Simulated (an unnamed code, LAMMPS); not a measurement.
# Al2O3 with crystalline order left by the classical run (155 atoms): a short ab initio trajectory

How do the atoms of Al2O3 with crystalline order left by the classical run (155 atoms) move, and what local order do they keep?

Program: the unnamed code. Level of theory: Kohn-Sham DFT, revPBE, PAW (set soft_2), plane waves. Results are calculated unless marked as measured.

## (1) Set-up

The cell holds 155 atoms: 62 Al and 93 O. Cell: a = 11.604 Å, b = 11.604 Å, c = 11.604 Å, α = 90.0°, β = 90.0°, γ = 90.0°. 155 atoms (62 Al, 93 O) placed at random at 3.36 g/cm³, melted at 5000 K for 10 ps at fixed volume with the Morse and Coulomb pair potential with partial charges (Pedone, Malavasi, Menziani, Cormack and Segre, J. Phys. Chem. B 110, 11780 (2006)). Quenched from 5000 K to 300 K at 20 K/ps and fixed volume, held 5 ps, then minimised at fixed cell.

What the set-up can't give: The quench rate of 20 K/ps is many orders above laboratory rates, so the cell is likely richer in defects and strain than a real sample. The starting topology of bonds comes from the classical model. Only the Γ point is sampled, in a cell whose shortest periodic width is 12 Å.

## (2) The classical run that made the cell

A classical potential makes the cell.

This step: classical MD, Morse and Coulomb pair potential with partial charges (Pedone, Malavasi, Menziani, Cormack and Segre, J. Phys. Chem. B 110, 11780 (2006)) (LAMMPS 22 Jul 2025 - Update 4).

in.lmp

```
# melt-quench of Al62O93
units metal
atom_style charge
boundary p p p
region box block 0 11.6041 0 11.6041 0 11.6041
create_box 2 box
mass 1 26.9815   # Al
mass 2 15.9990   # O
create_atoms 1 random 62 207889 NULL overlap 1.5 maxtry 2000
create_atoms 2 random 93 207896 NULL overlap 1.5 maxtry 2000
pair_style hybrid/overlay pedone 5.5 coul/long 8.0
pair_coeff * * coul/long
pair_coeff 1 2 pedone 0.361581 1.900442 2.164818 0.9   # Al-O
pair_coeff 2 2 pedone 0.042395 1.379316 3.618701 22   # O-O
set type 1 charge 1.8
set type 2 charge -1.2
kspace_style pppm 1.0e-4
neigh_modify delay 0 every 1 check yes
thermo_style custom step time temp pe press density
thermo_modify norm yes
timestep 0.002
thermo 100
min_style cg
minimize 1e-4 1e-4 200 2000
reset_timestep 0
velocity all create 5000 207890 mom yes dist gaussian
fix lim all nve/limit 0.05
fix lan all langevin 5000 5000 0.2 207891 zero yes
thermo 500
run 1000 post no
unfix lim
unfix lan
thermo 833
fix md all nvt temp 5000 5000 0.2
run 5000 post no
unfix md
thermo 11750
fix md all nvt temp 5000 300 0.2
run 117500 post no
unfix md
thermo 1250
fix md all nvt temp 300 300 0.2
run 2500 post no
unfix md
thermo 100
min_style cg
minimize 0 1e-3 2000 20000
write_dump all custom glass.dump id type xs ys zs modify sort id
```

The run is started by

```bash
$ lmp -in in.lmp -log none -nocite
```

Numbers of over 12 decimals in the logs are rounded to 6 here.

Output:

```text
LAMMPS (22 Jul 2025 - Update 4)
Created orthogonal box = (0 0 0) to (11.6041 11.6041 11.6041)
Created 62 atoms
Created 93 atoms
PPPM initialization ...
  G vector (1/distance) = 0.37656492
  grid = 12 12 12
  estimated relative force accuracy = 7.7662728e-05
   Step          Time           Temp          PotEng         Press         Density
         0   0              0             -1.8837929      987064.43      3.3589705
        75   0.15           0             -13.522055     -12886.412      3.3589705
Loop on 1 MPI rank(s) for 75 steps with 155 atoms
Minimization stats:
  Stopping criterion = energy tolerance
[... 36 lines left out ...]
    125000   250            308.36767     -13.618465     -104421.14      3.3589705
    126000   252            303.05116     -13.612598     -107241.28      3.3589705
Loop on 1 MPI rank(s) for 2500 steps with 155 atoms
   Step          Time           Temp          PotEng         Press         Density
    126000   252            303.05116     -13.612598     -107241.28      3.3589705
    126015   252.03         303.05116     -13.652664     -114708.29      3.3589705
Loop on 1 MPI rank(s) for 15 steps with 155 atoms
Minimization stats:
  Stopping criterion = linesearch alpha is zero
  Energy initial, next-to-last, final =
     -13.6125980469525  -13.6526641389111  -13.6526641389111
  Force two-norm initial, final = 15.001312 0.50415502
  Iterations, force evaluations = 15 61
```

## (3) Single point at the start

The forces at the start show how far the geometry lies from a minimum of this functional.

input.yaml

```yaml
crystal:
  lattice:
    - [11.6041, 0.0, 0.0]
    - [0.0, 11.6041, 0.0]
    - [0.0, 0.0, 11.6041]
  atoms:
    - { symbol: Al, position: [0.65499, 0.2939, 0.50163] }
    - { symbol: Al, position: [0.72357, 0.22273, 0.01758] }
    - { symbol: Al, position: [0.77202, 0.03779, 0.86618] }
    - { symbol: Al, position: [0.65736, 0.97354, 0.11189] }
    - { symbol: Al, position: [0.00908, 0.39387, 0.57835] }
    - { symbol: Al, position: [0.48205, 0.50672, 0.70734] }
    - { symbol: Al, position: [0.48673, 0.23284, 0.91953] }
    - { symbol: Al, position: [0.20288, 0.84809, 0.97004] }
    - { symbol: Al, position: [0.17599, 0.29775, 0.24795] }
    - { symbol: Al, position: [0.01322, 0.87108, 0.48796] }
    - { symbol: Al, position: [0.96584, 0.10639, 0.17744] }
    - { symbol: Al, position: [0.76277, 0.01977, 0.61092] }
    - { symbol: Al, position: [0.99412, 0.94558, 0.7825] }
    - { symbol: Al, position: [0.26401, 0.38502, 0.64823] }
    - { symbol: Al, position: [0.28947, 0.0911, 0.81997] }
    - { symbol: Al, position: [0.37488, 0.99455, 0.56854] }
    - { symbol: Al, position: [0.21413, 0.84328, 0.69023] }
    - { symbol: Al, position: [0.41101, 0.98545, 0.03117] }
    - { symbol: Al, position: [0.88511, 0.67472, 0.38338] }
    - { symbol: Al, position: [0.0941, 0.44347, 0.8922] }
    - { symbol: Al, position: [0.43076, 0.75844, 0.89297] }
    - { symbol: Al, position: [0.84615, 0.25706, 0.71993] }
    - { symbol: Al, position: [0.92353, 0.16142, 0.45703] }
    - { symbol: Al, position: [0.47176, 0.49833, 0.96088] }
    - { symbol: Al, position: [0.61604, 0.86978, 0.47794] }
    - { symbol: Al, position: [0.48096, 0.22514, 0.17716] }
    - { symbol: Al, position: [0.04834, 0.51472, 0.23071] }
    - { symbol: Al, position: [0.47532, 0.22754, 0.67135] }
    - { symbol: Al, position: [0.70596, 0.5511, 0.55415] }
    - { symbol: Al, position: [0.23774, 0.50114, 0.42482] }
    - { symbol: Al, position: [0.44422, 0.73765, 0.60638] }
    - { symbol: Al, position: [0.64992, 0.66316, 0.82775] }
    [... 117 atom lines left out ...]
    - { symbol: O, position: [0.626, 0.28127, 0.91226] }
    - { symbol: O, position: [0.9591, 0.50265, 0.1029] }
    - { symbol: O, position: [0.51918, 0.32912, 0.44228] }
    - { symbol: O, position: [0.55922, 0.51347, 0.57315] }
    - { symbol: O, position: [0.67862, 0.01951, 0.74731] }
    - { symbol: O, position: [0.83589, 0.17147, 0.84077] }
kpoints:
  mp_grid: { grid: [1, 1, 1] }
hamiltonian:
  xc: revpbe
scf:
  occupations: { method: fermi_dirac, width: 0.078 }
output:
  forces: true
```

The run is started by

```bash
$ dft run input.yaml --threads 4 --pin off --max-ram 8192MiB --backend cpu --events-out ev --progress --plain --runs-dir out
```

Output:

```text
Engine: dft, aarch64-unknown-linux-gnu
Pseudopotentials: kind: paw
Pseudopotential: Al, paw, valence charge 3, recommended cutoff 420 eV (normal), Al.paw
Pseudopotential: O, paw, valence charge 6, recommended cutoff 420 eV (normal), O.paw
[... 5 lines on functional and potentials left out ...]
Crystal: 155 atoms, lattice volume = 1562.552 Å³
Basis set: ecut = 420 eV, 30647 PW (Γ), exchange–correlation on 160×160×160 points (8 copies of the dense FFT grid, shifted against one another)
Bands: 527, of which v1, the nominal top of the filled ones, is band 372 counted from 1 (371 counted from 0)
Symmetry: 1 space group operations
Space group: P1 (ITA 1), of the structure as read, at distance tolerance 1.2e-4 Å
k-points: 1
[... 7 lines on functional and potentials left out ...]
Initial density: superposition of atomic densities (neutral atoms: chi_scale 0, normalization atom), corrected by the library's trained network
Initial wavefunctions: pseudopotential atomic-orbital guess
Functional: x = revpbe(κ = 1.245, μ = 0.219515), c = pbe(β = 0.066725)
SCF iter   1: F=—  HF=-86550.401569 eV  |F-HF|=—  |Δ(HF+E_count)|=         —  Δρ=3.76e-3  dr2=2.40e-1  ethr=1.77e-3  ⟨swp⟩=6.0  Hψ=2355  notcnv=0  defer=71
preconditioner: auto → Resta (q_TF=auto, 2.411 Å⁻¹)  ε∞=3.6  [insulator: Δε(μ)=3.787 eV  Ē_g=16.031 eV  σ=0.078 eV  W_gap=1.00  n_scr=364 (ndim 8)  ℏωp=25.6 eV  f_vac=0.002  D(μ)=0.00/eV (n_scr^D=0)  ε∞_Penn≈3.6]
SCF iter   2: F=—  HF=-86550.377000 eV  |F-HF|=—  |Δ(HF+E_count)|=   2.46e-2  Δρ=1.81e-3  dr2=5.70e-2  ethr=3.23e-5  ⟨swp⟩=3.0  Hψ=979  notcnv=0  defer=100
SCF iter   3: F=—  HF=-86550.377847 eV  |F-HF|=—  |Δ(HF+E_count)|=   8.47e-4  Δρ=4.42e-4  dr2=6.56e-3  ethr=7.66e-6  ⟨swp⟩=3.0  Hψ=664  notcnv=0  defer=6
automatic band count: iteration 3 solves 431 bands in place of 527: the levels show a gap, and the empty bands left out lie too high to hold charge; the band table lists the bands solved (type scf.n_extra_bands for more)
SCF iter   4: F=—  HF=-86550.377168 eV  |F-HF|=—  |Δ(HF+E_count)|=   6.79e-4  Δρ=1.23e-4  dr2=4.57e-4  ethr=8.82e-7  ⟨swp⟩=2.0  Hψ=658  notcnv=0  defer=6
SCF iter   5: F=—  HF=-86550.377202 eV  |F-HF|=—  |Δ(HF+E_count)|=   3.40e-5  Δρ=3.81e-5  dr2=2.77e-5  ethr=6.14e-8  ⟨swp⟩=2.0  Hψ=658  notcnv=0  defer=6
SCF iter   6: F=—  HF=-86550.377468 eV  |F-HF|=—  |Δ(HF+E_count)|=   2.65e-4  Δρ=1.39e-5  dr2=2.88e-6  ethr=3.72e-9  ⟨swp⟩=2.0  Hψ=803  notcnv=0  defer=45
SCF iter   7: F=—  HF=-86550.377468 eV  |F-HF|=—  |Δ(HF+E_count)|=   4.15e-7  Δρ=3.36e-6  dr2=1.75e-7  ethr=3.86e-10  ⟨swp⟩=2.0  Hψ=713  notcnv=0  defer=45
SCF iter   8: F=-86550.377468 eV  HF=-86550.377468 eV  |F-HF|=1.39e-8  |Δ(HF+E_count)|=   1.69e-8  Δρ=1.43e-6  dr2=2.48e-8  ethr=1.34e-11  ⟨swp⟩=4.0  Hψ=1298  notcnv=0
SCF 1 converged in 8 iterations: F = -86550.377468 eV  dr2 = 2.48e-8
  greatest PAW one-centre occupation: 0.867 electrons in one spin orbital (limit 2), on the O atom at site 151 (counted from 0), in its partial waves of l = 0
SCF converged after 8 iterations
Free energy (F): -86550.377468 eV
Harris-Foulkes:  -86550.377468 eV  (|F-HF|=1.39e-8)
Internal energy: -86550.377468 eV  (E = F + TS)
E sigma→0 (E₀):  -86550.377468 eV
Fermi energy:    8.451437 eV
--- Per-component energies (eV) ---
  E_band       = -318.972866
  E_kinetic    = 18208.288434
  E_local      = -35454.931566  (includes V_loc(G=0)·N_el)
  E_nonlocal   = 4974.140749
  E_hartree    = 13124.380986
  E_xc         = -9483.080498
  E_vxc        = -10729.505054  (∫ρ·V_xc dr)
  E_paw        = -43951.266541  (= ΣΔE_a)
  E_vpaw       = -3565.951048  (= ΣTr[D̂ρ^β])
  E_aug_tail   = 0.232753  (compensation charges beyond the density's cutoff)
  E_ewald      = -33965.812359
  E_core_change = -2.329426  (= ΣΔE_core)
  E_smearing   = -0.000000  (= −TS)
  E_closure    = 0.000000  (closes the sum)
  Σ components = -86550.377468   (vs F -86550.377468, Δ=0.00e0)
--- Forces (eV/Å), atoms counted from 1 ---
  atom   1  Al    -0.44339721     0.19318150     0.10264513
  atom   2  Al    -0.28768802     0.19373639     0.14307966
  atom   3  Al    -0.18947633    -0.31078534    -0.16884150
  atom   4  Al    -0.02915514     0.08982631    -0.33709079
  atom   5  Al    -0.29433367    -0.00084796    -0.14299835
  atom   6  Al    -0.25736044     0.29397867     0.01255155
  atom   7  Al    -0.28310224     0.19010923     0.65992731
  atom   8  Al     0.31992560    -0.54535783     0.00985205
  atom   9  Al    -0.41810490     0.18400152    -0.21850432
  atom  10  Al     0.06698096    -0.61740574    -0.50564132
  atom  11  Al     0.25592871     0.54845215     0.00929157
  atom  12  Al     0.06819807    -1.12578577     0.53980829
  atom  13  Al    -0.64423881    -0.12218239    -0.13152206
  atom  14  Al    -0.07333684     0.43240035     0.28127731
[...]
atom 154  O     -0.39861950     0.81070347    -0.39118563
  atom 155  O      0.40918904     0.23845654     0.90422357
  max |Σ_I F_I| component: 8.89e-5 eV/Å
```

Wall time 16 s (4 threads of Arm Neoverse V2, shared host); peak memory 2.3 GiB; 61 s of CPU time.

The column dr2 measures how far the density is from self-consistency, as an energy; F and HF (Harris–Foulkes) agree once it is small.

Read from the output:

| Item | Value |
| --- | --- |
| free energy | -86550.3775 eV |
| free energy per atom | -558.3895 eV/atom |
| SCF cycles | 8 |
| r.m.s. force component | 0.4192 eV/Å |
| longest force | 1.649 eV/Å |
| Fermi energy | 8.451 eV |

The r.m.s. force component of 0.42 eV/Å sets the starting point.

Neighbours are counted within 2.27 Å (O-Al).

Length of the force by element and coordination:

```tsv
element	coordination	atoms	mean length of the force (eV/Å)	spread	least	most
Al	all	62	0.516	0.214	0.169	1.25
Al	4	37	0.504	0.203	0.169	1.06
Al	5	21	0.532	0.235	0.263	1.25
Al	6	4	0.535	0.195	0.326	0.828
O	all	93	0.757	0.312	0.0891	1.65
O	2	9	1.05	0.294	0.466	1.44
O	3	77	0.707	0.280	0.0891	1.32
O	4	7	0.928	0.386	0.436	1.65
```

## (4) Dynamics at 900 K

A Langevin thermostat couples each atom to a heat bath, at the price of damped dynamics. The time step is 1.0 fs.

Changes to input.yaml since step 3:

```diff
@@ -15 +15,8 @@
   forces: true
+md:
+  timestep: 1.0
+  n_steps: 174
+  ensemble: nvt_langevin
+  temperature: 900
+  initial_velocities: maxwell_boltzmann
+  seed: 716
```

Output:

```text
Warning: md: disabling space-group detection — thermal motion breaks the input geometry's symmetry, so no spatial operation reduces the k-mesh or symmetrises the density; time reversal is kept, so that k and −k are solved as one point where they differ and the mesh holds both, and exact exchange and, on two spinor components, a DFT+U term hold to it where the run has them: [...]
[...]
Crystal: 155 atoms, lattice volume = 1562.552 Å³
Basis set: ecut = 420 eV, 30647 PW (Γ), exchange–correlation on 160×160×160 points (8 copies of the dense FFT grid, shifted against one another)
Bands: 527, of which v1, the nominal top of the filled ones, is band 372 counted from 1 (371 counted from 0)
Symmetry: 1 space group operations
k-points: 1
[...]
SCF iter   1: F=—  HF=-86550.401568 eV  |F-HF|=—  |Δ(HF+E_count)|=         —  Δρ=3.76e-3  dr2=2.40e-1  ethr=1.77e-3  ⟨swp⟩=6.0  Hψ=2355  notcnv=0  defer=71
[...]
SCF iter   8: F=-86550.377468 eV  HF=-86550.377468 eV  |F-HF|=1.42e-8  |Δ(HF+E_count)|=   1.63e-8  Δρ=1.43e-6  dr2=2.48e-8  ethr=1.34e-11  ⟨swp⟩=4.0  Hψ=1364  notcnv=0
SCF 1 converged in 8 iterations: F = -86550.377468 eV  dr2 = 2.48e-8
[...]
md step     0: t =     0.00 fs  T =   894.2 K  F+E_penalty+E_count = -86550.37746820 eV  E_kin = 17.915436 eV  (8 SCF iters)
[...]
md step     1: t =     1.00 fs  T =   890.0 K  F+E_penalty+E_count = -86550.20470440 eV  E_kin = 17.830842 eV  (7 SCF iters)
[...]
md step     2: t =     2.00 fs  T =   865.0 K  F+E_penalty+E_count = -86549.75499896 eV  E_kin = 17.330625 eV  (7 SCF iters)
md step     3: t =     3.00 fs  T =   830.7 K  F+E_penalty+E_count = -86549.06317727 eV  E_kin = 16.644273 eV  (7 SCF iters)
md step     4: t =     4.00 fs  T =   800.9 K  F+E_penalty+E_count = -86548.17178205 eV  E_kin = 16.046685 eV  (7 SCF iters)
md step     5: t =     5.00 fs  T =   753.5 K  F+E_penalty+E_count = -86547.12603926 eV  E_kin = 15.095993 eV  (5 SCF iters)
md step     6: t =     6.00 fs  T =   719.8 K  F+E_penalty+E_count = -86545.98376728 eV  E_kin = 14.420597 eV  (6 SCF iters)
md step     7: t =     7.00 fs  T =   689.7 K  F+E_penalty+E_count = -86544.81159072 eV  E_kin = 13.817588 eV  (5 SCF iters)
md step     8: t =     8.00 fs  T =   639.9 K  F+E_penalty+E_count = -86543.69608528 eV  E_kin = 12.821375 eV  (5 SCF iters)
md step     9: t =     9.00 fs  T =   593.3 K  F+E_penalty+E_count = -86542.69731703 eV  E_kin = 11.886461 eV  (5 SCF iters)
md step    10: t =    10.00 fs  T =   563.0 K  F+E_penalty+E_count = -86541.82173015 eV  E_kin = 11.279928 eV  (7 SCF iters)
md step    11: t =    11.00 fs  T =   518.0 K  F+E_penalty+E_count = -86541.11776447 eV  E_kin = 10.378888 eV  (6 SCF iters)
md step    12: t =    12.00 fs  T =   502.9 K  F+E_penalty+E_count = -86540.60811654 eV  E_kin = 10.075703 eV  (5 SCF iters)
md step    13: t =    13.00 fs  T =   490.9 K  F+E_penalty+E_count = -86540.25054059 eV  E_kin = 9.835434 eV  (5 SCF iters)
md step    14: t =    14.00 fs  T =   484.9 K  F+E_penalty+E_count = -86540.03831793 eV  E_kin = 9.715124 eV  (6 SCF iters)
md step    15: t =    15.00 fs  T =   487.0 K  F+E_penalty+E_count = -86539.95618443 eV  E_kin = 9.758098 eV  (6 SCF iters)
md step    16: t =    16.00 fs  T =   491.5 K  F+E_penalty+E_count = -86539.96942182 eV  E_kin = 9.847072 eV  (6 SCF iters)
md step    17: t =    17.00 fs  T =   503.5 K  F+E_penalty+E_count = -86540.03429105 eV  E_kin = 10.087511 eV  (6 SCF iters)
md step    18: t =    18.00 fs  T =   521.4 K  F+E_penalty+E_count = -86540.12553505 eV  E_kin = 10.445557 eV  (6 SCF iters)
md step    19: t =    19.00 fs  T =   520.0 K  F+E_penalty+E_count = -86540.24265716 eV  E_kin = 10.418356 eV  (6 SCF iters)
md step    20: t =    20.00 fs  T =   523.2 K  F+E_penalty+E_count = -86540.37757954 eV  E_kin = 10.482018 eV  (7 SCF iters)
md step    21: t =    21.00 fs  T =   522.6 K  F+E_penalty+E_count = -86540.52348042 eV  E_kin = 10.469523 eV  (6 SCF iters)
md step    22: t =    22.00 fs  T =   538.5 K  F+E_penalty+E_count = -86540.67884655 eV  E_kin = 10.789649 eV  (5 SCF iters)
md step    23: t =    23.00 fs  T =   550.5 K  F+E_penalty+E_count = -86540.84180073 eV  E_kin = 11.030262 eV  (5 SCF iters)
[...]
md step   167: t =   167.00 fs  T =   832.5 K  F+E_penalty+E_count = -86537.84969002 eV  E_kin = 16.680180 eV  (6 SCF iters)
md step   168: t =   168.00 fs  T =   834.7 K  F+E_penalty+E_count = -86537.64646505 eV  E_kin = 16.723286 eV  (6 SCF iters)
md step   169: t =   169.00 fs  T =   796.5 K  F+E_penalty+E_count = -86537.42418436 eV  E_kin = 15.958554 eV  (6 SCF iters)
md step   170: t =   170.00 fs  T =   794.0 K  F+E_penalty+E_count = -86537.18489891 eV  E_kin = 15.907464 eV  (7 SCF iters)
md step   171: t =   171.00 fs  T =   796.7 K  F+E_penalty+E_count = -86536.94356203 eV  E_kin = 15.961166 eV  (5 SCF iters)
md step   172: t =   172.00 fs  T =   808.3 K  F+E_penalty+E_count = -86536.73949272 eV  E_kin = 16.193797 eV  (6 SCF iters)
md step   173: t =   173.00 fs  T =   803.9 K  F+E_penalty+E_count = -86536.60122459 eV  E_kin = 16.106417 eV  (6 SCF iters)
[...]
md step   174: t =   174.00 fs  T =   799.8 K  F+E_penalty+E_count = -86536.52578903 eV  E_kin = 16.023889 eV  (7 SCF iters)
SCF converged after 7 iterations
Free energy (F): -86536.525789 eV
[...]
Internal energy: -86536.525789 eV  (E = F + TS)
E sigma→0 (E₀):  -86536.525789 eV
Fermi energy:    8.336163 eV
[...]
--- Forces (eV/Å), atoms counted from 1 ---
  atom   1  Al    -0.68435750     0.68810654     1.84682623
  atom   2  Al    -0.83034110     1.70068527    -0.68661195
  atom   3  Al     0.73340305    -0.32607147     0.07900216
  atom   4  Al     0.02666958    -1.23233495     0.57628068
  atom   5  Al    -0.43350416     0.23860157     2.15798694
  atom   6  Al     1.72394779    -0.79367721     0.20561209
  atom   7  Al    -1.49408058    -0.25302342    -0.47531593
  atom   8  Al    -1.32392683     0.11264951    -0.51141585
  atom   9  Al    -0.35157058    -0.93257313     0.01559826
  atom  10  Al    -0.20403609    -0.51952817    -0.78588822
  atom  11  Al    -0.11821815    -0.18783155    -1.29026285
  atom  12  Al     0.50382262     0.70640394     0.09908101
  atom  13  Al     2.11536482     1.11237435     0.08466322
  atom  14  Al     0.41865272     0.35730980    -0.36996502
[...]
atom 154  O      1.66724374    -0.08842685     0.22060200
  atom 155  O     -0.72631222     0.53360630     0.71280333
  max |Σ_I F_I| component: 2.80e-5 eV/Å
--- MD trajectory: 174 steps, t = 0.0 → 174.0 fs ---
  final state: T = 799.8 K   F+E_penalty+E_count = -86536.52578903 eV   E_kin = 16.023889 eV
```

The job ended after 37 min (4 threads; peak memory 2.6 GiB).

The program notes that it switched symmetry off.

Rows from the run:

```tsv
time (fs)	T (K)	potential (meV/atom)
0.0	894	0.0
12.0	503	63.0
23.0	551	61.5
35.0	597	62.5
46.0	610	66.3
58.0	633	70.1
70.0	688	69.9
81.0	697	75.7
93.0	799	70.3
104.0	797	70.2
116.0	736	80.0
128.0	726	85.5
139.0	785	82.2
151.0	858	78.6
162.0	798	82.1
174.0	800	89.4
```

Mean square displacement from the first frame to the last: Al 0.048 Å², O 0.047 Å².

Table of mean square displacement by time lag:

```tsv
time lag (fs)	Al (Å²)	O (Å²)
1.0	6.6e-5	1.1e-4
4.0	0.00103	0.00169
8.0	0.00392	0.00635
11.0	0.00705	0.0113
18.0	0.0163	0.0249
22.0	0.0220	0.0325
26.0	0.0275	0.0393
29.0	0.0313	0.0435
33.0	0.0359	0.0482
36.0	0.0389	0.0510
40.0	0.0425	0.0540
47.0	0.0475	0.0582
51.0	0.0499	0.0604
54.0	0.0516	0.0620
58.0	0.0536	0.0639
61.0	0.0550	0.0653
65.0	0.0567	0.0668
69.0	0.0583	0.0681
76.0	0.0606	0.0696
79.0	0.0614	0.0700
83.0	0.0625	0.0705
87.0	0.0634	0.0710
```

Over the second half of 174 fs the temperature averages 777 K with swings of 47 K r.m.s. From first frame to last Al has the largest mean square displacement, 0.048 Å² at the end; the farthest move is 0.50 Å. The count of bonds goes from 292 in the first frame to 303 in the last, by one set of cutoffs: 2 pairs passed out of them and 13 came within. The run spans 0.17 ps, too short for its means to be equilibrium values.

[end of part 1 of 2]

[Logs are printed without paths, hosts, clocks, repeated set-up lines and the standing remarks that a program may print on its own settings, such as how far it seeks lower states.]

[Hosts, paths, dates, database ids (printed as entryN), source tags and the programs' standing remarks are cut or masked in the printed files.]
